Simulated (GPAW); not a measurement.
# S K ELNES/XANES of Na2S (Fm-3m) from DFT, part 3 of 3

What does one-electron theory with a core hole give for the S K edge of Na2S (Fm-3m)?

GPAW 26.7.0; X-ray absorption from dipole matrix elements to empty bands, plane-wave PAW PBE.

So far. Step 5 (Spectrum with FCH, S atom 1): The hole costs E(hole) − E(ground) = 2479.70 eV, and the lowest empty level of the hole cell on the spectrum's mesh lies at 2.67 eV, which puts the zero at 2482.37 eV. One term is added: -16.94 eV, since the hole is spin-paired here and a spin-polarised one costs that much less in the free atom (computed apart). The photon energy is then 2465.43 eV. The functional and the charged cell's background leave an error of a few eV in such absolute values.

The database entry behind the starting cell differs from later determinations by our own check (about 0.15 % long), so it need not match the best structure at ambient conditions.

## Step 8: Spectrum with FCH, S atom 1

A smaller cell brings the holes closer; here they are 4.6 Å apart.

Changed against the first core-hole run: supercell atoms from 12 to 3; the field's mesh follows (3×3×3 to 5×5×5).

The input, xas.py:

```python
import numpy as np
from ase import Atoms
from ase.parallel import parprint, paropen
from gpaw import GPAW, PW, FermiDirac, Mixer, MixerDif, setup_paths
from gpaw.test import gen
setup_paths.insert(0, '.')
gen('S', name='fch1s', xcname='PBE', corehole=(1, 0, 1), write_xml=True)
from gpaw.mpi import world
world.barrier()

atoms = Atoms('SNa2',
    cell=[[0, 3.2735, 3.2735],
     [3.2735, 0, 3.2735],
     [3.2735, 3.2735, 0]],
    scaled_positions=[[0, 0, 0],
     [0.75, 0.75, 0.75],
     [0.25, 0.25, 0.25]],
    pbc=True)
atoms.calc = calc = GPAW(legacy_gpaw=True, mode=PW(500), xc='PBE', setups={0: 'fch1s'},
    kpts={'size': (5, 5, 5), 'gamma': True}, occupations=FermiDirac(0.02),
    charge=0, mixer=Mixer(0.1, 5, 50), maxiter=150,
    convergence={'density': 0.0001}, txt='scf.txt')
energy = atoms.get_potential_energy() + calc.get_reference_energy()
ef = calc.get_fermi_level()
out = dict(energy=energy, fermi=ef, forces=atoms.get_forces().tolist())
parprint(f'all-electron energy {energy:.4f} eV, Fermi level {ef:.4f} eV')
ev = np.array([[calc.get_eigenvalues(k, s) for k in range(len(calc.get_ibz_k_points()))] for s in range(calc.get_number_of_spins())])
out['homo'], out['lumo'], out['counts'] = ev[ev < ef].max(), ev[ev > ef].min(), sorted(set((ev < ef).sum((0, 2)).tolist()))
out['filled'] = (ev[:, 0] < ef).sum(1).tolist()

from ase.units import Ha
from gpaw.xas import dipole_matrix_elements
nb = int(calc.get_number_of_electrons() / 2) + 45
top, nb = nb, nb + 8 + nb // 12
nscf = calc.fixed_density(kpts={'size': (6, 6, 6), 'gamma': True}, nbands=nb,
    convergence={'bands': top, 'eigenstates': 1e-5}, maxiter=60, txt='nscf.txt')
cell = atoms.cell.array
ops = [cell.T @ U.T @ np.linalg.inv(cell.T) for U in nscf.wfs.kd.symmetry.op_scc]
filled = [10]  # bands filled in the ground state, by spin
E = np.arange(-6, 34, 0.1)
fwhm = np.interp(E, [4, 25], [0.9, 3.5])
Y, X, zero, highest = 0, 0, 1e9, 1e9
for spin in range(nscf.get_number_of_spins()):
    wfs = nscf.wfs
    A = dipole_matrix_elements(wfs.setups[0])
    eps = np.zeros((wfs.kd.nibzkpts, nb))
    d = np.zeros((3, A.shape[1], wfs.kd.nibzkpts, nb), complex)
    for kpt in wfs.kpt_u:
        if kpt.s == spin and 0 in kpt.P_ani:
            eps[kpt.k] = kpt.eps_n * Ha
            d[:, :, kpt.k] = (kpt.weight * wfs.nspins / 2) ** 0.5 * np.inner(A, kpt.P_ani[0])
    world.sum(eps)
    world.sum(d)
    T = np.einsum('amkn,bmkn->abkn', d, d.conj()).real
    T = sum(np.einsum('ai,ijkn,bj->abkn', R, T, R) for R in ops) / len(ops)
    empty = np.ones_like(eps, bool) & (np.arange(nb) >= filled[spin])
    zero, highest = min(zero, eps[empty].min()), min(highest, eps[:, top - 1].min())
    lines = [(eps, T, empty)] if spin == 0 else lines + [(eps, T, empty)]
for eps, T, empty in lines:
    f = np.einsum('aakn->akn', T).reshape(3, -1)
    x = eps.ravel() - zero
    w = np.interp(x, E, fwhm) / 2.35482
    g = np.exp(-0.5 * ((E[:, None] - x) / w) ** 2) / (w * (2 * np.pi) ** 0.5)
    Y = Y + (f * empty.ravel()) @ g.T
    X = X + (f * ~empty.ravel()) @ g.T
out.update(E=E.round(2).tolist(), xas=Y.tolist(), xes=X.tolist(), zero=zero, valid=highest - zero, nk=len(eps), nb=nb)
for i in range(0, len(E), 10):
    parprint(f'{E[i]:7.2f}', *(f'{v:10.3e}' for v in Y[:, i]))
import json
with paropen('out.json', 'w') as f:
    json.dump(out, f)
```

Run with:

```console
OMP_NUM_THREADS=1 mpirun -n 4 gpaw python xas.py
```

Numbers of over 12 decimals in the logs are rounded to 6 here.

The log of the run:

```text
Input parameters:
  convergence: {density: 0.0001}
  kpts: {gamma: True,
         size: (5, 5, 5)}
  maxiter: 150
  mixer: {backend: pulay,
          beta: 0.1,
          method: separate,
          nmaxold: 5,
          weight: 50}
  mode: {ecut: 500.0,
         name: pw}
  occupations: {fixmagmom: False,
                name: fermi-dirac,
                width: 0.02}
  setups: {0: fch1s}
  xc: PBE

Initialize ...

[...]
*p    :     0.281008
*d    :     0.000000
--------------------------------

Diagonalizing with gridspacing h=0.050

state   all-electron     PAW
-------------------------------
3s:      -1.143740    -1.144551
3p:      -0.718992    -0.719674
*d:                   -0.150764
*f:                   -0.016520
-------------------------------
all-electron energy -17225.5586 eV, Fermi level -0.4065 eV
[...]
32.00  2.513e-06  2.513e-06  2.513e-06
  33.00  2.390e-06  2.390e-06  2.390e-06
[key lines of the parts left out:]
Converged after 12 iterations.
Dipole moment: (0.000000, 0.000000, 0.000000) |e|*Ang
Free energy:    -24.863562
Fermi level: -0.40650
```

Wall time 9.3 s (4 MPI ranks of Arm Neoverse V2, shared host); peak memory 0.2 GiB.

| E (eV) | first run | this run |
| --- | --- | --- |
| -2.0 | 0.00 | 0.00 |
| -1.0 | 0.00 | 0.00 |
| 0.0 | 0.01 | 0.02 |
| 1.0 | 0.18 | 0.23 |
| 2.0 | 0.84 | 0.68 |
| 3.0 | 0.85 | 0.90 |
| 4.0 | 1.86 | 1.61 |
| 5.0 | 1.87 | 1.31 |
| 6.0 | 0.59 | 0.79 |
| 7.0 | 0.47 | 0.72 |
| 8.0 | 0.58 | 0.50 |
| 9.0 | 0.95 | 0.77 |
| 10.0 | 1.65 | 1.48 |
| 11.0 | 1.55 | 2.01 |
| 12.0 | 1.05 | 1.38 |
| 13.0 | 0.94 | 0.81 |
| 14.0 | 1.10 | 1.04 |
| 15.0 | 1.23 | 1.10 |
| 16.0 | 1.02 | 1.01 |
| 17.0 | 0.91 | 1.00 |
| 18.0 | 0.92 | 0.99 |
| 19.0 | 0.93 | 0.97 |
| 20.0 | 0.90 | 0.94 |
| 21.0 | 0.78 | 0.86 |
| 22.0 | 0.66 | 0.70 |
| 23.0 | 0.55 | 0.52 |
| 24.0 | 0.46 | 0.39 |
| 25.0 | 0.43 | 0.36 |
| 26.0 | 0.49 | 0.45 |
| 27.0 | 0.65 | 0.64 |
| 28.0 | 0.83 | 0.88 |
| 29.0 | 0.97 | 1.06 |
| 30.0 | 1.07 | 1.11 |
| 31.0 | 1.08 | 1.08 |
| 32.0 | 1.02 | 1.02 |

Against the first run the r.m.s. difference is 19 %. The highest intensity below 16 eV goes from 4.6 eV (2.12) to 4.5 eV (2.07).

The photon energy of the zero moves by -0.12 eV.

## Step 9: With and without the hole

Both curves are counted from their own zero, so only the shift of weight within the empty states shows.

| E (eV) | no hole | FCH |
| --- | --- | --- |
| -2.0 | 0.00 | 0.00 |
| -1.0 | 0.00 | 0.00 |
| 0.0 | 0.01 | 0.01 |
| 1.0 | 0.18 | 0.18 |
| 2.0 | 0.85 | 0.84 |
| 3.0 | 0.66 | 0.85 |
| 4.0 | 1.25 | 1.86 |
| 5.0 | 2.08 | 1.87 |
| 6.0 | 0.98 | 0.59 |
| 7.0 | 0.78 | 0.47 |
| 8.0 | 0.54 | 0.58 |
| 9.0 | 0.70 | 0.95 |
| 10.0 | 0.98 | 1.65 |
| 11.0 | 1.49 | 1.55 |
| 12.0 | 1.54 | 1.05 |
| 13.0 | 0.87 | 0.94 |
| 14.0 | 1.02 | 1.10 |
| 15.0 | 1.28 | 1.23 |
| 16.0 | 1.08 | 1.02 |
| 17.0 | 0.98 | 0.91 |
| 18.0 | 1.07 | 0.92 |
| 19.0 | 1.09 | 0.93 |
| 20.0 | 0.99 | 0.90 |
| 21.0 | 0.89 | 0.78 |
| 22.0 | 0.78 | 0.66 |
| 23.0 | 0.62 | 0.55 |
| 24.0 | 0.47 | 0.46 |
| 25.0 | 0.39 | 0.43 |
| 26.0 | 0.41 | 0.49 |
| 27.0 | 0.51 | 0.65 |
| 28.0 | 0.65 | 0.83 |
| 29.0 | 0.79 | 0.97 |
| 30.0 | 0.88 | 1.07 |
| 31.0 | 0.89 | 1.08 |

With each curve scaled to its own mean, the area from −2 to 6 eV with the hole is 6.0 against 5.6, and the centre of weight from −1 to 20 eV moves by -0.3 eV (first and strongest maxima below 20 eV: 2.4 eV (0.97), 5.0 eV (2.08), 11.6 eV (1.68) and 14.9 eV (1.28) without the hole, 2.2 eV (0.89), 4.6 eV (2.12), 10.4 eV (1.74) and 14.8 eV (1.24) with it); the shape changes all the same, by 25 % r.m.s.

## Step 10: Outcome

```
absorber and edge                               : S K, atom 1 of the ground-state input (counted from 1)
surroundings                                    : 8 Na at 2.83 Å (cubic, site symmetry m-3m)
highest intensity below 16 eV                   : 4.6 eV above the zero, height 2.12
photon energy of the zero, with the added terms : 2465.4 eV (raw 2482.4 eV; uncertain by a few eV)
```

In words: The S K edge of atom 1, with 8 Na at 2.83 Å (cubic, site symmetry m-3m), has its highest intensity of the first 16 eV at 4.6 eV above the zero, near 2470 eV in photon energy (uncertain by a few eV), 2.1 times the mean level of the first 20 eV (Gaussian full width 0.9 eV up to 4 eV, rising linearly to 3.5 eV at 25 eV). With each curve scaled to its own mean, the area from −2 to 6 eV with the hole is 6.0 against 5.6, and the centre of weight from −1 to 20 eV moves by -0.3 eV (first and strongest maxima below 20 eV: 2.4 eV (0.97), 5.0 eV (2.08), 11.6 eV (1.68) and 14.9 eV (1.28) without the hole, 2.2 eV (0.89), 4.6 eV (2.12), 10.4 eV (1.74) and 14.8 eV (1.24) with it); the shape changes all the same, by 25 % r.m.s. The neutral-cell energy lies +0.9 eV from the charged-cell zero, a gap made of the charged-cell error and of where the added electron settles. Changing the supercell atoms from 12 to 3 alters the shape by 19 % r.m.s., a modest effect on the whole. The mesh is coarse (0.24 Å⁻¹ between points), so small maxima may be mesh ripples. The structure is a published determination, not relaxed.

[Banner, clock and machine lines of the logs are left out without a mark of their own.]

[Logs are printed without paths, hosts, clocks, repeated set-up lines and the standing remarks that a program may print on its own settings, such as how far it seeks lower states.]

[Hosts, paths, dates, database ids (printed as entryN), source tags and the programs' standing remarks are cut or masked in the printed files.]

[Lists of maxima count a maximum above −3 eV only where it reaches 4 % of the highest in the window and stands out from its surroundings by 2 % of it (1.5 % where it reaches 55 %); shoulders and weaker maxima are passed over, and of the rest the first, up to two pre-edge ones and the few strongest are named.]
